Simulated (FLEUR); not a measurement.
**Magnetic state of GdO from several starts**

Does GdO prefer parallel or opposed moments?

Main program and level: FLEUR MaX-R8.1; PBE with U = 6 eV on Gd f; all-electron FLAPW, Dirac cores, scalar-relativistic bands.

**1. Starting point**

Symmetry: F-43m, No. 216, cubic system. The conventional cell has a = 5.400 Å, b = 5.400 Å, c = 5.400 Å, α = 90.00°, β = 90.00°, γ = 90.00°. Nearest to Gd lie 4 O at 2.34 Å. Nearest to O lie 4 Gd at 2.34 Å. Farther neighbours and most contacts between anions are not listed.

**2. Order 1, typed as ferro +**

The parallel start comes first: it shows whether parallel moments hold. The U counters the self-interaction that shrinks the moments of a localised shell.

The file n_mmp_mat seeds the f occupations with whole cubic orbitals by Hund's first rule, so that the U acts from the first pass. inpgen writes inp.xml from crystal.txt; cutoffs, mixing, functional, smearing and local orbitals are then set in the file. The k list default-1 (kpts.xml, not shown) is a Γ-centred 8×8×8 mesh; where the ranks do not divide the number of points, some are split in two of half the weight.

inp.xml reads:

```
<?xml version="1.0" encoding="UTF-8" standalone="no"?>
<fleurInput fleurInputVersion="0.39">
   <comment>
      GdO
   </comment>
   <calculationSetup>
      <cutoffs Kmax="3.85" Gmax="11.6" GmaxXC="11.6" numbands="0"/>
      <scfLoop itmax="130" minDistance="0.0001" maxIterBroyd="15" imix="Anderson" alpha="0.05" precondParam="0.0" spinf="2.0" sdNocoIR="T"/>
      <coreElectrons ctail="T" frcor="F" kcrel="0" coretail_lmax="0"/>
      <xcFunctional name="pbe" relativisticCorrections="F"/>
      <magnetism jspins="2"/>
      <soc l_soc="F" theta="0.0" phi="0.0" spav="F"/>
      <expertModes spex="0" secvar="F"/>
      <geometryOptimization l_f="F" forcealpha="1.0" forcemix="BFGS" epsdisp="0.00001" epsforce="0.00001"/>
      <ldaU l_linMix="F" mixParam="0.05" spinf="1.0"/>
   </calculationSetup>
   <cell>
      <bzIntegration valenceElectrons="24.0" mode="hist" fermiSmearingEnergy="0.00110248">
         <kPointListSelection listName="default-1"/>
         <xi:include xmlns:xi="http://www.w3.org/2001/XInclude" href="kpts.xml"> </xi:include>
      </bzIntegration>
      <xi:include xmlns:xi="http://www.w3.org/2001/XInclude" href="sym.xml"> </xi:include>
      <bulkLattice scale="1.0">
         <bravaisMatrix>
            <row-1>    0.0000000000000000     5.1022605364200002     5.1022605364200002</row-1>
            <row-2>    5.1022605364200002     0.0000000000000000     5.1022605364200002</row-2>
            <row-3>    5.1022605364200002     5.1022605364200002     0.0000000000000000</row-3>
         </bravaisMatrix>
      </bulkLattice>
   </cell>
   <atomSpecies>
      <species name="Gadolinium7.000" element="Gd" atomicNumber="64">
         <mtSphere radius="2.75" gridPoints="909" logIncrement="0.015"/>
         <atomicCutoffs lmax="10" lnonsphr="8"/>
         <electronConfig flipSpins="F">
            <coreConfig>(1s1/2) (2s1/2) (2p1/2) (2p3/2) (3s1/2) (3p1/2) (3p3/2) (4s1/2) (3d3/2) (3d5/2) (4p1/2) (4p3/2) (4d3/2) (4d5/2)</coreConfig>
            <valenceConfig>(5s1/2) (5p1/2) (5p3/2) (6s1/2) (4f5/2) (4f7/2) (5d3/2) (5d5/2)</valenceConfig>
            <stateOccupation state="(4f5/2)" spinUp="2.5" spinDown="0.5"/>
            <stateOccupation state="(4f7/2)" spinUp="4.0" spinDown="0.0"/>
            <stateOccupation state="(5d3/2)" spinUp="0.4" spinDown="0.0"/>
            <stateOccupation state="(5d5/2)" spinUp="0.6" spinDown="0.0"/>
         </electronConfig>
         <energyParameters s="6" p="6" d="5" f="4"/>
         <ldaU l="3" U="6.0" J="0.0" l_amf="F"/>
         <lo type="SCLO" l="0" n="5" eDeriv="0"/>
         <lo type="SCLO" l="1" n="5" eDeriv="0"/>
      </species>
      <species name="Oxygen (O)" element="O" atomicNumber="8">
         <mtSphere radius="1.56" gridPoints="517" logIncrement="0.021"/>
         <atomicCutoffs lmax="6" lnonsphr="4"/>
         <electronConfig flipSpins="F">
            <coreConfig>(1s1/2)</coreConfig>
            <valenceConfig>(2s1/2) (2p1/2) (2p3/2)</valenceConfig>
            <stateOccupation state="(2p1/2)" spinUp="0.666667" spinDown="0.666667"/>
            <stateOccupation state="(2p3/2)" spinUp="1.333333" spinDown="1.333333"/>
         </electronConfig>
         <energyParameters s="2" p="2" d="3" f="4"/>
      </species>
   </atomSpecies>
   <atomGroups>
      <atomGroup species="Gadolinium7.000">
         <relPos label="                   1">.0000000000 .0000000000 .0000000000</relPos>
         <force calculate="T" relaxXYZ="TTT"/>
      </atomGroup>
      <atomGroup species="Oxygen (O)">
         <relPos label="                   2">1.000/4.000 1.000/4.000 1.000/4.000</relPos>
         <force calculate="T" relaxXYZ="TTT"/>
      </atomGroup>
   </atomGroups>
   <output dos="F" band="F" slice="F">
      <bandDOS minEnergy="-.5*Htr" maxEnergy="0.5*Htr" sigma="0.015" storeEVData="T"/>
      <plotting iplot="0" polar="F">
         <plot TwoD="T" vec1="  1.0  0.0  0.0" vec2="  0.0  1.0  0.0" vec3="  0.0  0.0  1.0" zero="  0.0  0.0  0.0" file="plot"/>
      </plotting>
      <moessbauerParams electricFieldGradient="F" isomerShift="F" coreHyperfine="F" valenceHyperfine="F"/>
   </output>
</fleurInput>
```

crystal.txt reads:

```
GdO
&input film=F cartesian=F /
0.00000000000  2.70000000000  2.70000000000
2.70000000000  0.00000000000  2.70000000000
2.70000000000  2.70000000000  0.00000000000
1.8897261246
1.0 1.0 1.0

2
64 0.00000000000  0.00000000000  0.00000000000 : 7.000
8 0.25000000000  0.25000000000  0.25000000000

&kpt div1=8 div2=8 div3=8 gamma=T /
```

Started as:

```
$ OMP_NUM_THREADS=1 inpgen -f crystal.txt > inpgen.log  # inp.xml is then edited as shown
$ OMP_NUM_THREADS=1 mpirun -n 4 fleur_MPI > fleur.log
```

The log of the run:

```text
Welcome to FLEUR        (www.flapw.de)
      MaX-Release 8.1          (www.max-centre.eu)

 ========== k-point set info ==========
 Selected k-point list: default-1
 k-point list type: mesh
 0 x 0 x 0
 Number of k points: 32

 ------------Calculation Setup---------------------------
 Number of MPI-tasks      :            4
 Number of PE/node        :            4
 Number of OMP-threads    :            1
 k-points in parallel     :            4
 pe's per k-point         :            1
 No of k-point loops      :            8
 Eigenvalue solver        :       lapack
 Number of basis functions:          283
 Approximate size of matrices (H+S) per k-point:         0.002 GB
 --------------------------------------------------------
 Iteration:     1   Distance:      25.76438593 me/bohr^3
 Iteration:     2   Distance:      24.64169603 me/bohr^3
 Iteration:     3   Distance:      17.16007698 me/bohr^3
 Iteration:     4   Distance:      14.94789345 me/bohr^3
 Iteration:     5   Distance:       2.43336979 me/bohr^3
 Iteration:     6   Distance:       1.49622682 me/bohr^3
 Iteration:     7   Distance:       0.95922005 me/bohr^3
 Iteration:     8   Distance:       0.23627742 me/bohr^3
 Iteration:     9   Distance:       0.24503540 me/bohr^3
 Iteration:    10   Distance:       0.12214845 me/bohr^3
 Iteration:    11   Distance:       0.02427209 me/bohr^3
 Iteration:    12   Distance:       0.00905594 me/bohr^3
 Iteration:    13   Distance:       0.01045272 me/bohr^3
 Iteration:    14   Distance:       0.00163323 me/bohr^3
 Iteration:    15   Distance:       0.00180089 me/bohr^3
 Iteration:    16   Distance:       0.00173029 me/bohr^3
 Iteration:    17   Distance:       0.00069759 me/bohr^3
 Iteration:    18   Distance:       0.00021514 me/bohr^3
 Iteration:    19   Distance:       0.00011772 me/bohr^3
 Iteration:    20   Distance:       0.00003908 me/bohr^3

 ********************************************************************
 Run finished successfully
 Stop message:
   all done
 ********************************************************************

--- out.xml (last complete iteration) ---
<iteration numberForCurrentRun="   20" overallNumber="   20">
         [... left out ...]
         <bandgap value="0.0223777671" units="eV"/>
         <sumValenceSingleParticleEnergies value="-4.9786194651" units="Htr"/>
         <FermiEnergy value="0.3293118896" units="Htr"/>
         <valenceDensity>
            <mtCharges spin="1">
               <mtCharge atomType="1" total="11.6500270" s="1.0844569" p="3.0150516" d="0.5295386" f="7.0041202"/>
               <mtCharge atomType="2" total="2.5176657" s="0.7814416" p="1.7310964" d="0.0044768" f="0.0005471"/>
            </mtCharges>
            <mtCharges spin="2">
               <mtCharge atomType="1" total="4.3288778" s="1.0553704" p="2.9517649" d="0.2496044" f="0.0555368"/>
               <mtCharge atomType="2" total="2.5032180" s="0.7763767" p="1.7250285" d="0.0014896" f="0.0002666"/>
            </mtCharges>
            <spinDependentCharge spin="1" total="15.9706602" interstitial="1.8029676" mtSpheres="14.1676926"/>
            <spinDependentCharge spin="2" total="8.0293398" interstitial="1.1972440" mtSpheres="6.8320958"/>
            <totalCharge value="24.0000000000"/>
         </valenceDensity>
         [... left out ...]
         <allElectronCharges>
            <spinDependentCharge spin="1" total="39.9706602" interstitial="1.8029738" mtSpheres="38.1676864"/>
            <spinDependentCharge spin="2" total="32.0293398" interstitial="1.1972518" mtSpheres="30.8320880"/>
            <totalCharge value="71.9999999924"/>
         </allElectronCharges>
         <magneticMomentsInMTSpheres units="muBohr">
            <globalMagMoment atomType="1" vec="0.00000   0.00000   7.32115"/>
            <localMagMoment atomType="1" vec="0.00000   0.00000   7.32115"/>
            <globalMagMoment atomType="2" vec="0.00000   0.00000   0.01445"/>
            <localMagMoment atomType="2" vec="0.00000   0.00000   0.01445"/>
         </magneticMomentsInMTSpheres>
         <moessbauerParams unitsHFF="kG" unitsIS="e/bohr^3" unitsEFG="Htr/bohr^2">
         </moessbauerParams>
         <totalEnergy value="   -11355.9200029499" units="Htr">
            <sumOfEigenvalues value="    -6981.5112696400">
               <coreElectrons value="-6976.5326501748"/>
               <valenceElectrons value="-4.9786194651"/>
            </sumOfEigenvalues>
            <densityCoulombPotentialIntegral value="-19019.7434909749"/>
            <densityEffectivePotentialIntegral value="-19358.1100845393"/>
            <chargeDenXCDenIntegral value="-258.9989915773"/>
            <FockExchangeEnergyValence value="0.0000000000"/>
            <FockExchangeEnergyCore value="0.0000000000"/>
            <atomTypeDependentContributions atomType="1">
               <electronNucleiInteractionDifferentMTs value="13842.0194428316"/>
               <MadelungTerm value="-31.1221820472"/>
            </atomTypeDependentContributions>
            <atomTypeDependentContributions atomType="2">
               <electronNucleiInteractionDifferentMTs value="87.7377933780"/>
               <MadelungTerm value="-3.5413879444"/>
            </atomTypeDependentContributions>
            <dftUCorrection value="-0.7727254167"/>
            <tkbTimesEntropy value="0.0000747544"/>
            <freeEnergy value="-11355.9200777043"/>
            <extrapolationTo0K value="-11355.9200403271"/>
         </totalEnergy>
         <ldaUDensityMatrix>
            <densityMatrixFor spin="1" atomType="1" uIndex="1" l="3" U="6.00000000" J="0.00000000">
               (+0.99862,+0.00000) (+0.00000,+0.00000) (+0.00000,+0.00000) (+0.00000,+0.00000) (+0.00011,+0.00000) (+0.00000,+0.00000) (+0.00000,+0.00000)
               (+0.00000,+0.00000) (+1.00552,+0.00000) (+0.00000,+0.00000) (+0.00000,+0.00000) (+0.00000,+0.00000) (-0.00704,+0.00000) (+0.00000,+0.00000)
               (+0.00000,+0.00000) (+0.00000,+0.00000) (+0.99856,+0.00000) (+0.00000,+0.00000) (+0.00000,+0.00000) (+0.00000,+0.00000) (+0.00011,+0.00000)
               (+0.00000,+0.00000) (+0.00000,+0.00000) (+0.00000,+0.00000) (+0.99871,+0.00000) (+0.00000,+0.00000) (+0.00000,+0.00000) (+0.00000,+0.00000)
               (+0.00011,+0.00000) (+0.00000,+0.00000) (+0.00000,+0.00000) (+0.00000,+0.00000) (+0.99856,+0.00000) (+0.00000,+0.00000) (+0.00000,+0.00000)
               (+0.00000,+0.00000) (-0.00704,+0.00000) (+0.00000,+0.00000) (+0.00000,+0.00000) (+0.00000,+0.00000) (+1.00552,+0.00000) (+0.00000,+0.00000)
               (+0.00000,+0.00000) (+0.00000,+0.00000) (+0.00011,+0.00000) (+0.00000,+0.00000) (+0.00000,+0.00000) (+0.00000,+0.00000) (+0.99862,+0.00000)
            </densityMatrixFor>
            <densityMatrixFor spin="2" atomType="1" uIndex="1" l="3" U="6.00000000" J="0.00000000">
               (+0.00623,+0.00000) (+0.00000,+0.00000) (+0.00000,+0.00000) (+0.00000,+0.00000) (+0.00008,+0.00000) (+0.00000,+0.00000) (+0.00000,+0.00000)
               (+0.00000,+0.00000) (+0.01222,+0.00000) (+0.00000,+0.00000) (+0.00000,+0.00000) (+0.00000,+0.00000) (-0.00610,+0.00000) (+0.00000,+0.00000)
               (+0.00000,+0.00000) (+0.00000,+0.00000) (+0.00618,+0.00000) (+0.00000,+0.00000) (+0.00000,+0.00000) (+0.00000,+0.00000) (+0.00008,+0.00000)
               (+0.00000,+0.00000) (+0.00000,+0.00000) (+0.00000,+0.00000) (+0.00629,+0.00000) (+0.00000,+0.00000) (+0.00000,+0.00000) (+0.00000,+0.00000)
               (+0.00008,+0.00000) (+0.00000,+0.00000) (+0.00000,+0.00000) (+0.00000,+0.00000) (+0.00618,+0.00000) (+0.00000,+0.00000) (+0.00000,+0.00000)
               (+0.00000,+0.00000) (-0.00610,+0.00000) (+0.00000,+0.00000) (+0.00000,+0.00000) (+0.00000,+0.00000) (+0.01222,+0.00000) (+0.00000,+0.00000)
               (+0.00000,+0.00000) (+0.00000,+0.00000) (+0.00008,+0.00000) (+0.00000,+0.00000) (+0.00000,+0.00000) (+0.00000,+0.00000) (+0.00623,+0.00000)
            </densityMatrixFor>
         </ldaUDensityMatrix>
         <ldaUDensityMatrixConvergence>
            <distance spin="1" distance="0.000000"/>
            <distance spin="2" distance="0.000000"/>
         </ldaUDensityMatrixConvergence>
         <densityConvergence units="me/bohr^3">
            <chargeDensity spin="1" distance="0.0000261227"/>
            <chargeDensity spin="2" distance="0.0000167915"/>
            <overallChargeDensity distance="0.0000390837"/>
            <spinDensity distance="0.0000200291"/>
         </densityConvergence>
      </iteration>
```

The job ended after 18 s (4 MPI ranks of Intel Xeon Platinum 8375C at 2.90GHz (Ice Lake), shared host; peak memory 0.26 GiB).

This step gave:

```yaml
free_energy: -309010.3274 eV
program_s_band_gap_on_this_mesh_in_a_metal_only_a_level_spacing: 0.02238 eV
magnetization: 7.941 μB
final_state: ferromagnetic
largest_moment: 7.321 μB
```

After 20 cycles the largest moment stands at 7.32 μB.

(Continued in part 2 of 3.)

[Logs and program files are shortened in this print: banners, set-up blocks, solver, clock and traceback lines can be left out without a mark of their own.]

[Logs are printed without paths, hosts, clocks, repeated set-up lines and the standing remarks that a program may print on its own settings, such as how far it seeks lower states.]

[Hosts, paths, dates, database ids (printed as entryN), source tags and the programs' standing remarks are cut or masked in the printed files.]

[Where a cell is said to come from a database of computed structures, the database is the Materials Project.]
